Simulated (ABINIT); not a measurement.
# Ultraviolet absorption in a 50 nm film of cubic BaZrO₃: ray optics and interference

## Problem

Anyone who patterns an oxide film with ultraviolet light, or reads its thickness from an ultraviolet spectrum, needs to know how much of the light stays in the film. Consider a smooth film of cubic BaZrO₃ on a thick transparent substrate, lit from air at normal incidence. The photon energy lies above the least direct gap of the computed bands.

The dielectric function comes from density-functional theory at the PBE level, with electrons and holes treated as independent particles. The cell is a measured one; the starting structure was taken from the Crystallography Open Database.

| quantity | symbol | value | unit | origin |
| --- | --- | --- | --- | --- |
| origin of the cell | $\text{cell}$ | measured (diffraction) | – | structure |
| k-point mesh of the calculation | $\mathbf{k}$ | 8×8×8 | – | setting of the run |
| Lorentzian broadening of the spectrum | $\eta$ | 0.05 | eV | setting of the run |
| least direct gap | $E_g^{dir}$ | 3.428 | eV | computed [1] |
| photon energy | $E$ | 4.4 | eV | chosen condition |
| ε₁ at that energy | $\varepsilon_1$ | 7.589 | – | computed [2] |
| ε₂ at that energy | $\varepsilon_2$ | 2.739 | – | computed [2] |
| film thickness | $d$ | 50 | nm | chosen condition |
| refractive index of the substrate | $n_s$ | 1.5 | – | chosen condition |

[1] Computed: ABINIT 10.8.3, DFT, PBE, plane waves with norm-conserving potentials (PseudoDojo), scalar-relativistic, ground state, bands on a dense mesh and velocity matrix elements.

[2] Computed: ABINIT 10.8.3, DFT, PBE, plane waves with norm-conserving potentials (PseudoDojo), scalar-relativistic, independent-particle linear optical response without local fields.

Constants: $hc$ = 1239.8 eV nm.

(a) Find the complex refractive index and the depth over which the light is absorbed.

(b) Find the absorbed share by ray optics, first for a single pass and then for all passes.

(c) Which quarter-wave coating would cancel the reflection of the front face, and how well does it work when the film absorbs?

(d) Add amplitudes in place of intensities. How much does the absorbed share change, and why?

## The wave inside the crystal

In a medium with $\varepsilon=\varepsilon_1+i\varepsilon_2$, Maxwell's equations allow a plane wave $e^{i(2\pi Nz/\lambda-\omega t)}$ with $N=n+i\kappa=\sqrt{\varepsilon}$. Squaring $N$ gives $n^2-\kappa^2=\varepsilon_1$ and $2n\kappa=\varepsilon_2$, while $n^2+\kappa^2=|\varepsilon|$. Hence

$$n=\sqrt{\frac{|\varepsilon|+\varepsilon_1}{2}},\qquad \kappa=\frac{\varepsilon_2}{2n}.$$

The intensity goes as the squared amplitude and decays as $e^{-\alpha z}$ with $\alpha=4\pi\kappa/\lambda$.

The photon lies $4.4-3.428=0.972$ eV above the computed direct gap. Its wavelength in vacuum is

$$\lambda=\frac{hc}{E}=\frac{1239.8\ \text{eV nm}}{4.4\ \text{eV}}=281.8\ \text{nm}.$$

The optical constants follow:

$$|\varepsilon|=\sqrt{7.589^2+2.739^2}=8.068,$$

$$n=\sqrt{\frac{8.068+7.589}{2}}=2.798,\qquad \kappa=\frac{2.739}{2\times2.798}=0.4895.$$

With $1\ \text{cm}=10^7\ \text{nm}$,

$$\alpha=\frac{4\pi\times0.4895}{281.8\ \text{nm}}\times10^7\ \frac{\text{nm}}{\text{cm}}=2.18\times10^{5}\ \text{cm}^{-1}.$$

The absorption depth $1/\alpha$ is about 46 nm, close to the film thickness. One pass therefore transmits

$$\tau=e^{-\alpha d}=\exp(-2.18\times10^{5}\times50\times10^{-7})=0.336.$$

## Counting rays

Continuity of the tangential fields at a face gives Fresnel's reflectivity at normal incidence, $R=|(N_1-N_2)/(N_1+N_2)|^2$. For the front and back faces,

$$R_1=\frac{(2.798-1)^2+0.4895^2}{(2.798+1)^2+0.4895^2}=\frac{3.472}{14.66}=0.237,$$

$$R_2=\frac{(2.798-1.5)^2+0.4895^2}{(2.798+1.5)^2+0.4895^2}=\frac{1.924}{18.71}=0.103.$$

A single pass absorbs

$$A_1=(1-R_1)(1-\tau)=(1-0.237)(1-0.336)=0.507.$$

The back face returns a share $R_2\tau$ of the light that entered, and the return pass absorbs $1-\tau$ of it. Each full round trip multiplies the intensity by $R_1R_2\tau^2$. Summing the geometric series gives

$$A=\frac{(1-R_1)(1-\tau)(1+R_2\tau)}{1-R_1R_2\tau^2}=\frac{0.5242}{0.9972}=0.526.$$

Two approximations enter here. The phases of the passes are ignored, and each pass is taken to carry its energy independently. In an absorbing medium the forward and backward waves also share a cross term in the energy flow, which at the back face amounts to a few per cent of the arriving light.

## The quarter-wave coating

A lossless layer of index $n_c$ and thickness $\lambda/4n_c$ makes a medium of index $N$ reflect as if its index were $n_c^2/N$. For real $N=n$, the reflection vanishes when this equals 1, the index of air:

$$n_c=\sqrt{2.798}=1.67,\qquad d_c=\frac{281.8\ \text{nm}}{4\times1.67}=42.2\ \text{nm}.$$

With absorption, the same layer leaves

$$R=\left|\frac{N-n}{N+n}\right|^2=\frac{\kappa^2}{4n^2+\kappa^2},$$

which is below 1 % here. The coating is thus still effective at the front face, although the exact optimum shifts slightly from these values. Light returning from the back face of a thin film shifts it further.

## Adding amplitudes

Let $r_1$ and $r_2$ be the amplitude reflection coefficients of the two faces for light travelling towards the substrate. A round trip multiplies the amplitude by $p=e^{4\pi iNd/\lambda}$, apart from the reflections. Summing all passes gives Airy's formula,

$$r=\frac{r_1+r_2p}{1+r_1r_2p},\qquad R=|r|^2,\qquad T=\frac{n_s|t_1t_2|^2|p|}{|1+r_1r_2p|^2},$$

with $t_1=1+r_1$ and $t_2=1+r_2$. The phase of $p$ is $2\pi$ times

$$\frac{2nd}{\lambda}=\frac{2\times2.798\times50}{281.8}=0.993,$$

so the film is almost exactly half a wavelength thick optically. In the last row of the following table, the first number is $R$ and the second is $T$.

amplitudes for the coherent sum: r = (r₁ + r₂p)/(1 + r₁r₂p), with R = ∣r∣², T = n_s∣t₁t₂∣²∣p∣/∣1 + r₁r₂p∣², t₁ = 1 + r₁, t₂ = 1 + r₂ (from n, κ, d and λ above):

| quantity | real part | imaginary part |
| --- | --- | --- |
| r₁ = (1 − N)/(1 + N) | −0.482 | −0.0668 |
| r₂ = (N − n_s)/(N + n_s) | 0.311 | 0.0785 |
| p = exp(4πiNd/λ) | 0.335 | −0.0150 |
| R and T of the film | 0.159 | 0.262 |

What is neither reflected nor transmitted is absorbed: $1-0.159-0.262=0.579$.

| quantity | this estimate | held against | unit | estimate less reference |
| --- | --- | --- | --- | --- |
| absorbed share, all passes | 0.526 | 0.579 (a) | – | −0.053 (−9.2 %) |
| absorbed share, single pass | 0.507 | 0.579 (a) | – | −0.0720 (−12.4 %) |
| front-face reflectivity, against the reflectance of the whole film | 0.237 | 0.159 (a) | – | +0.0780 (+49 %) |

(a) Exact coherent solution for the same film (Airy's formula with the complex index).

## Why the rays absorb too little

The reference is the exact solution for the same ideal film with the same optical constants, so the miss belongs to the ray model alone. Counting all passes leaves the absorbed share 9.2 % too low.

The cause is the reflection. Because the film has a higher index than both air and substrate, $r_1$ and $r_2$ have opposite signs in their real parts. At half a wavelength $p$ is nearly real and positive, and the two reflected waves partly cancel. The returning wave has an amplitude of only about 0.1 against 0.5 from the front face, yet this removes a substantial part of the reflected intensity. In the ray sum, the same returning light adds less than 0.01 to the reflectance.

The light that does enter is shared out almost equally in the two treatments. The coherent film absorbs about $0.58/0.84=0.69$ of what it doesn't reflect, and the ray film about $0.53/0.76=0.70$. Interference therefore raises the absorption by admitting more light.

This sign belongs to the chosen thickness. Near an odd number of quarter wavelengths the reflections add, and the ray model then absorbs too much. Its phase average would be justified if the optical thickness varied over half a wavelength across the beam, which for this film means a variation as large as the thickness itself.

## What this says of BaZrO₃

Near its computed edge, BaZrO₃ combines a high index with moderate absorption. The index makes 50 nm a half-wave film, and about a third of the amplitude survives the round trip, so interference still matters at a thickness close to the absorption depth.

The agreement or miss above does not test the optical constants. On a finite k-point mesh, ε at a single energy depends on sampling and broadening, but both sums use the same values. PBE commonly places the gaps of wide-gap oxides too low by roughly 1 to 2 eV, as much as or more than the margin of 0.972 eV used here. A 4.4 eV photon therefore probably lies below the direct edge of the real crystal. The gap of BaZrO₃ is indirect, and phonon-assisted absorption, which is left out, could add only a weak tail there. A real film would then absorb little at this energy, and the absorbed shares found here describe the computed crystal. Strong absorption should set in at higher photon energy, where excitons also reshape the edge and the half-wave thickness must be found anew.

Measured cost of this study's runs, whether or not they are used above (ABINIT, PBE, BaZrO3, 5 atoms, k-mesh 8×8×8, cutoff 90 Ry), on shared hosts:

| run | hardware | wall time |
| --- | --- | --- |
| SCF | 4 MPI ranks of Arm Neoverse V1 | 2 min |
| optical spectrum | 4 threads of Arm Neoverse V1 | 0.7 s |

Each time is that of one step. Some steps read the files of earlier runs, which need not all be listed here.
